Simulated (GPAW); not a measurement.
# Dielectric function and optical constants of C

Aim: the dielectric function of C, and the optical constants that follow from it. The cell comes from an older database entry, whose edges can differ from later determinations, mostly by under a per cent.

Main program and level: GPAW 26.7.0; DFT, PBE, plane-wave PAW (GPAW data sets), scalar-relativistic, RPA, optical limit.

The database entry behind the starting cell differs from later determinations by our own check (an axis about 1.2 % long against later determinations), so it need not match the best structure at ambient conditions.

### 1. The structure

It takes space group P6_3mc (No. 186, hexagonal). Conventional cell: a = 2.470 Å, b = 2.470 Å, c = 6.790 Å, α = 90.00°, β = 90.00°, γ = 120.00°. Nearest to C lie 3 C at 1.43 Å. Nearest to C lie 3 C at 1.43 Å.

Structure file:

```xyz
4
Lattice="2.4700 0.0000 0.0000 -1.2350 2.1391 0.0000 0.0000 0.0000 6.7900" Properties=species:S:1:pos:R:3 pbc="T T T"
C     1.2350    0.7130    3.4289
C     0.0000    1.4261    0.0340
C     0.0000    0.0000    3.3950
C     0.0000    0.0000    0.0000
```

### 2. Dielectric function, RPA

Transitions between filled and empty bands, summed over the zone, give the optical response, so mesh, band count and broadening shape it.

The induced potential is part of this response.

df.py reads:

```python
from gpaw.response.df import DielectricFunction

df = DielectricFunction('full.gpw', frequencies={'type': 'nonlinear', 'domega0': 0.03, 'omega2': 8},
                        ecut=50,
                        eta=0.15,
                        nbands=27,
                        rate=0.1,
                        txt='df.txt')
for direction in ['x', 'z']:
    df.get_dielectric_function(xc='RPA', direction=direction, filename=f'df_{direction}.csv')
```

The run is started by

```
$ OMP_NUM_THREADS=1 python df.py
```

Numbers of over 12 decimals in the logs are rounded to 6 here.

The program printed:

```text
Using integrator: PointIntegrator
NonLinearFrequencyDescriptor(from 0.000 to 51.823 eV, 470 points)
Nonperiodic BCs:  [False False False]
Using integrator: PointIntegrator
NonLinearFrequencyDescriptor(from 0.000 to 51.823 eV, 470 points)
Nonperiodic BCs:  [False False False]
Using integrator: PointIntegrator

Calculating chi0 body with:
    Ground state adapter containing:
    Number of spins: 1
    Number of kpoints: 1125
    Number of irreducible kpoints: 119
    Number of completely occupied states: 6
    Number of partially occupied states: 10

    Linear response parametrization:
    q_c: [0.0, 0.0, 0.0]
    Number of frequency points: 470
    Planewave cutoff: 50.0
    Number of bands: 27
    Number of planewaves: 37
    Broadening (eta): 0.15

Integrating chi0 body.

Symmetries of q_c:
    Direct symmetries (Uq -> q): 6
    Indirect symmetries (TUq -> q): 6
In total 12 allowed symmetries.

119 groups of equivalent kpoints. 89.422222% reduction.

Integral kind: spectral function

Calculating chi0 optical extensions with:
    Ground state adapter containing:
    Number of spins: 1
    Number of kpoints: 1125
    Number of irreducible kpoints: 119
    Number of completely occupied states: 6
    Number of partially occupied states: 10

    Linear response parametrization:
    Number of frequency points: 470
    Planewave cutoff: 50.0
    Number of bands: 27
    Number of planewaves: 37
    Broadening (eta): 0.15
Integrating chi0 head and wings.

Symmetries of q_c:
    Direct symmetries (Uq -> q): 6
    Indirect symmetries (TUq -> q): 6
In total 12 allowed symmetries.

119 groups of equivalent kpoints. 89.422222% reduction.

Integral kind: spectral function wings

Calculating drude chi0 with:
    Number of frequency points:470
    Plasma frequency decay rate: 0.1 eV

    Ground state adapter containing:
    Number of spins: 1
    Number of kpoints: 1125
    Number of irreducible kpoints: 119
    Number of completely occupied states: 6
    Number of partially occupied states: 10

Symmetries of q_c:
    Direct symmetries (Uq -> q): 6
    Indirect symmetries (TUq -> q): 6
In total 12 allowed symmetries.

119 groups of equivalent kpoints. 89.422222% reduction.

Integral kind: intraband
Plasma frequency:
[[0.73+0.j 0.  +0.j 0.  +0.j]
 [0.  -0.j 0.73+0.j 0.  +0.j]
 [0.  +0.j 0.  +0.j 0.35+0.j]]
```

It took 6.8 s on 1 thread of AMD EPYC 9R14 (Zen 4), shared host; peak memory 0.2 GiB.

Numbers from this step:

| Quantity | Value |
| --- | --- |
| centre of weight of the strongest loss peak in the window | 6.895 eV |

Some rows of df_x.csv (energy; Re and Im without local fields; Re and Im with them):

```text
0.000000, 259.398488, 0.000000, 259.254590, 0.000000
0.429336, -11.319836, 69.518259, -11.419442, 69.512338
0.878195, -9.718447, 11.737018, -9.831926, 11.729279
1.347938, 8.721228, 7.809052, 8.583509, 7.786571
1.840057, 2.898199, 10.395431, 2.777664, 10.355906
2.356191, 5.271780, 7.514993, 5.141357, 7.458186
2.898142, 2.332111, 9.548639, 2.229128, 9.453819
3.467895, 3.635533, 8.717794, 3.542257, 8.605883
4.067647, -2.728887, 14.124431, -2.618200, 13.967457
4.699832, -4.574532, 4.775948, -4.559309, 4.746912
5.367152, -2.467072, 3.014839, -2.462752, 2.988296
6.072622, -0.756082, 1.413343, -0.778570, 1.389094
6.819608, 0.271532, 0.982806, 0.238126, 0.958917
7.611886, 0.998714, 0.639559, 0.956116, 0.618239
8.453705, 1.755821, 0.390270, 1.694965, 0.371863
9.349861, 2.608743, 0.277618, 2.511551, 0.258446
10.305790, 3.763173, 0.436988, 3.582637, 0.386733
11.327680, 5.976266, 2.355311, 5.623317, 1.841742
12.422601, 3.968874, 3.754401, 4.236955, 3.605749
13.598673, 2.902117, 8.540544, 3.346221, 8.349717
```

The Im ε has structure finer than the step of the table below, so its rows give means over 0.5 eV, whole bins alone (the curve runs from 0.305 to 14.0 eV). Peaks (eV: height): E ∥ x 1.59: 15.8, 2.74: 12.0, 3.94: 15.6, 13.69: 8.64; E ∥ z 3.68: 0.894, 11.48: 5.75, 13.17: 3.24.

Sum at mesh points, not converged in k. Table of Im ε by photon energy; means over each step:

| photon energy (eV) | E ∥ x | E ∥ z |
| --- | --- | --- |
| 1.0 | 9.64 | 0.0651 |
| 1.5 | 11.6 | 0.204 |
| 2.0 | 8.43 | 0.555 |
| 2.5 | 8.32 | 0.501 |
| 3.0 | 8.90 | 0.388 |
| 3.5 | 8.87 | 0.693 |
| 4.0 | 13.3 | 0.705 |
| 4.5 | 7.48 | 0.427 |
| 5.0 | 3.91 | 0.247 |
| 5.5 | 2.61 | 0.173 |
| 6.0 | 1.51 | 0.126 |
| 6.5 | 1.15 | 0.101 |
| 7.0 | 0.840 | 0.0859 |
| 7.5 | 0.581 | 0.0802 |
| 8.0 | 0.457 | 0.0766 |
| 8.5 | 0.354 | 0.102 |
| 9.0 | 0.308 | 0.117 |
| 9.5 | 0.277 | 0.158 |
| 10.0 | 0.319 | 0.317 |
| 10.5 | 0.421 | 1.12 |
| 11.0 | 0.789 | 2.75 |
| 11.5 | 2.32 | 5.06 |
| 12.0 | 3.78 | 4.54 |
| 12.5 | 4.03 | 2.32 |
| 13.0 | 6.14 | 2.72 |
| 13.5 | 7.55 | 2.64 |

Values under 1 per cm are given as 1; sum at mesh points, not converged in k. Table of absorption coefficient by photon energy:

| photon energy (eV) | E ∥ x (1/cm) | E ∥ z (1/cm) |
| --- | --- | --- |
| 0.5 | 3.1e5 | 3267 |
| 1.0 | 2.5e5 | 1842 |
| 1.5 | 2.8e5 | 8948 |
| 2.0 | 3.9e5 | 40162 |
| 2.5 | 3.1e5 | 36597 |
| 3.0 | 5.0e5 | 35420 |
| 3.5 | 5.8e5 | 75922 |
| 4.0 | 1.1e6 | 91739 |
| 4.5 | 1.2e6 | 71007 |
| 5.0 | 9.6e5 | 43166 |
| 5.5 | 9.3e5 | 33981 |
| 6.0 | 6.9e5 | 22294 |
| 6.5 | 5.9e5 | 21313 |
| 7.0 | 4.5e5 | 21826 |
| 7.5 | 2.4e5 | 21599 |
| 8.0 | 1.5e5 | 17857 |
| 8.5 | 1.1e5 | 26810 |
| 9.0 | 95570 | 29739 |
| 9.5 | 77386 | 39184 |
| 10.0 | 85223 | 73266 |
| 10.5 | 1.1e5 | 2.1e5 |
| 11.0 | 1.8e5 | 6.2e5 |
| 11.5 | 5.4e5 | 1.4e6 |
| 12.0 | 9.0e5 | 1.8e6 |
| 12.5 | 9.7e5 | 1.2e6 |
| 13.0 | 1.6e6 | 1.1e6 |
| 13.5 | 2.1e6 | 1.5e6 |

The reflectivity at normal incidence has structure finer than the step of the table below, so its rows give means over 0.5 eV, whole bins alone (the curve runs from 0.305 to 14.0 eV). Peaks (eV: height): E ∥ x 1.63: 45.9, 4.65: 58.7; E ∥ z 1.88: 7.20, 11.94: 27.8, 13.69: 22.3.

Sum at mesh points, not converged in k. Table of reflectivity at normal incidence by photon energy; means over each step:

| photon energy (eV) | E ∥ x (%) | E ∥ z (%) |
| --- | --- | --- |
| 1.0 | 49.4 | 5.63 |
| 1.5 | 39.5 | 6.60 |
| 2.0 | 34.4 | 6.55 |
| 2.5 | 32.6 | 5.66 |
| 3.0 | 34.8 | 5.28 |
| 3.5 | 34.2 | 6.31 |
| 4.0 | 48.5 | 4.73 |
| 4.5 | 54.7 | 3.54 |
| 5.0 | 48.2 | 3.48 |
| 5.5 | 47.6 | 3.94 |
| 6.0 | 37.8 | 4.22 |
| 6.5 | 24.0 | 4.60 |
| 7.0 | 10.7 | 5.07 |
| 7.5 | 2.31 | 5.60 |
| 8.0 | 1.48 | 6.21 |
| 8.5 | 2.33 | 6.93 |
| 9.0 | 4.03 | 7.89 |
| 9.5 | 5.95 | 9.28 |
| 10.0 | 8.14 | 11.5 |
| 10.5 | 10.7 | 15.8 |
| 11.0 | 14.8 | 18.3 |
| 11.5 | 18.8 | 24.6 |
| 12.0 | 21.9 | 26.8 |
| 12.5 | 21.4 | 15.9 |
| 13.0 | 27.7 | 15.1 |
| 13.5 | 31.6 | 21.2 |

The loss function −Im 1/ε at q → 0 has structure finer than the step of the table below, so its rows give means over 0.5 eV, whole bins alone (the curve runs from 0.305 to 14.0 eV). Peaks (eV: height): E ∥ x 6.71: 1.08, 7.10: 1.24; E ∥ z 4.16: 0.158, 12.59: 0.427.

Sum at mesh points, not converged in k. Table of loss function −Im 1/ε at q → 0 by energy loss; means over each step:

| energy loss (eV) | E ∥ x | E ∥ z |
| --- | --- | --- |
| 1.0 | 0.0928 | 0.00942 |
| 1.5 | 0.0624 | 0.0248 |
| 2.0 | 0.107 | 0.0727 |
| 2.5 | 0.0779 | 0.0755 |
| 3.0 | 0.0983 | 0.0619 |
| 3.5 | 0.0895 | 0.0978 |
| 4.0 | 0.0692 | 0.137 |
| 4.5 | 0.0969 | 0.0990 |
| 5.0 | 0.172 | 0.0561 |
| 5.5 | 0.231 | 0.0348 |
| 6.0 | 0.470 | 0.0240 |
| 6.5 | 0.834 | 0.0178 |
| 7.0 | 1.04 | 0.0138 |
| 7.5 | 0.529 | 0.0117 |
| 8.0 | 0.241 | 0.00998 |
| 8.5 | 0.115 | 0.0118 |
| 9.0 | 0.0625 | 0.0116 |
| 9.5 | 0.0384 | 0.0127 |
| 10.0 | 0.0309 | 0.0184 |
| 10.5 | 0.0282 | 0.0374 |
| 11.0 | 0.0299 | 0.0857 |
| 11.5 | 0.0627 | 0.121 |
| 12.0 | 0.0825 | 0.221 |
| 12.5 | 0.105 | 0.384 |
| 13.0 | 0.0950 | 0.280 |
| 13.5 | 0.108 | 0.385 |

The Im ε, E ∥ x has structure finer than the step of the table below, so its rows give means over 0.25 eV, whole bins alone (the curve runs from 0.305 to 14.0 eV). Peaks (eV: height): without local fields 1.591: 15.9, 2.741: 12.1, 3.936: 15.9, 13.686: 8.74; with local fields 1.591: 15.8, 2.741: 12.0, 3.936: 15.6, 13.686: 8.64.

Sum at mesh points, not converged in k. Table of Im ε, E ∥ x by photon energy; means over each step:

| photon energy (eV) | without local fields | with local fields |
| --- | --- | --- |
| 0.50 | 59.7 | 59.7 |
| 0.75 | 22.7 | 22.6 |
| 1.00 | 8.26 | 8.25 |
| 1.25 | 6.67 | 6.65 |
| 1.50 | 13.2 | 13.2 |
| 1.75 | 11.8 | 11.7 |
| 2.00 | 8.47 | 8.44 |
| 2.25 | 6.83 | 6.78 |
| 2.50 | 7.52 | 7.46 |
| 2.75 | 11.2 | 11.1 |
| 3.00 | 8.38 | 8.29 |
| 3.25 | 8.58 | 8.46 |
| 3.50 | 8.65 | 8.53 |
| 3.75 | 11.5 | 11.3 |
| 4.00 | 14.9 | 14.6 |
| 4.25 | 10.1 | 10.1 |
| 4.50 | 7.93 | 7.88 |
| 4.75 | 4.58 | 4.55 |
| 5.00 | 3.92 | 3.88 |
| 5.25 | 3.57 | 3.53 |
| 5.50 | 2.59 | 2.56 |
| 5.75 | 1.95 | 1.92 |
| 6.00 | 1.45 | 1.43 |
| 6.25 | 1.43 | 1.40 |
| 6.50 | 1.16 | 1.14 |
| 6.75 | 0.965 | 0.943 |
| 7.00 | 0.925 | 0.902 |
| 7.25 | 0.578 | 0.563 |
| 7.50 | 0.637 | 0.616 |
| 7.75 | 0.548 | 0.529 |
| 8.00 | 0.465 | 0.447 |
| 8.25 | 0.443 | 0.424 |
| 8.50 | 0.371 | 0.353 |
| 8.75 | 0.321 | 0.304 |
| 9.00 | 0.333 | 0.312 |
| 9.25 | 0.304 | 0.284 |
| 9.50 | 0.291 | 0.269 |
| 9.75 | 0.338 | 0.307 |
| 10.00 | 0.342 | 0.308 |
| 10.25 | 0.413 | 0.367 |
| 10.50 | 0.484 | 0.423 |
| 10.75 | 0.552 | 0.471 |
| 11.00 | 0.893 | 0.722 |
| 11.25 | 1.91 | 1.50 |
| 11.50 | 2.95 | 2.34 |
| 11.75 | 3.56 | 2.89 |
| 12.00 | 4.40 | 3.68 |
| 12.25 | 4.95 | 4.58 |
| 12.50 | 3.95 | 3.74 |
| 12.75 | 4.97 | 4.60 |
| 13.00 | 6.67 | 6.35 |
| 13.25 | 6.79 | 6.76 |
| 13.50 | 7.68 | 7.52 |
| 13.75 | 8.44 | 8.40 |

From ε follow the optical constants at some laser and lamp lines:

| wavelength (nm) | n x | k x | R (%) x | 1/α x | n z | k z | R (%) z | 1/α z |
| --- | --- | --- | --- | --- | --- | --- | --- | --- |
| 1550 | 1.94 | 4.275 | 71.2 | 29 nm | 1.59 | 0.022 | 5.2 | 5.7 µm |
| 1064 | 2.16 | 1.403 | 27.8 | 60 nm | 1.65 | 0.021 | 6.0 | 4.1 µm |
| 800 | 3.48 | 2.220 | 44.4 | 29 nm | 1.70 | 0.073 | 6.8 | 875 nm |
| 450 | 2.93 | 2.021 | 40.0 | 18 nm | 1.55 | 0.161 | 5.1 | 222 nm |
| 365 | 2.61 | 1.740 | 35.0 | 17 nm | 1.65 | 0.182 | 6.5 | 160 nm |
| 308 | 2.58 | 2.850 | 50.7 | 8.6 nm | 1.52 | 0.234 | 5.1 | 105 nm |
| 193 | 0.67 | 0.963 | 27.8 | 16 nm | 1.54 | 0.037 | 4.5 | 416 nm |

A polished face would reflect 18 % of daylight and look faintly violet (CIE x = 0.311, y = 0.304 under D65).

### 3. Results

```
centre of weight of the strongest loss peak in the window, first axis : 6.90 eV
```

What this shows: At this level (PBE, RPA) C is a metal. The mesh is too coarse to trust the carriers' weight, the reflectivity or the colour to better than tens of per cent. A polished face would reflect 18 % of daylight and look faintly violet (CIE x = 0.311, y = 0.304 under D65). The carriers' damping of 0.1 eV is typed, not computed; it shapes the response at the lowest energies. GPAW's carrier term has the form −ωp²/(ω + i·rate)², which damps like twice the rate and fails at low energy, so the curves leave the lowest energies out. The sum runs over mesh points 0.20 Å⁻¹ apart with no interpolation, so peaks are partly noise of the mesh, and the Drude plasma energy, a sum over the Fermi surface, isn't converged.

[Machine, clock and banner lines and Python warnings are left out of the logs.]

[Logs are printed without paths, hosts, clocks, repeated set-up lines and the standing remarks that a program may print on its own settings, such as how far it seeks lower states.]

[Hosts, paths, dates, database ids (printed as entryN), source tags and the programs' standing remarks are cut or masked in the printed files.]
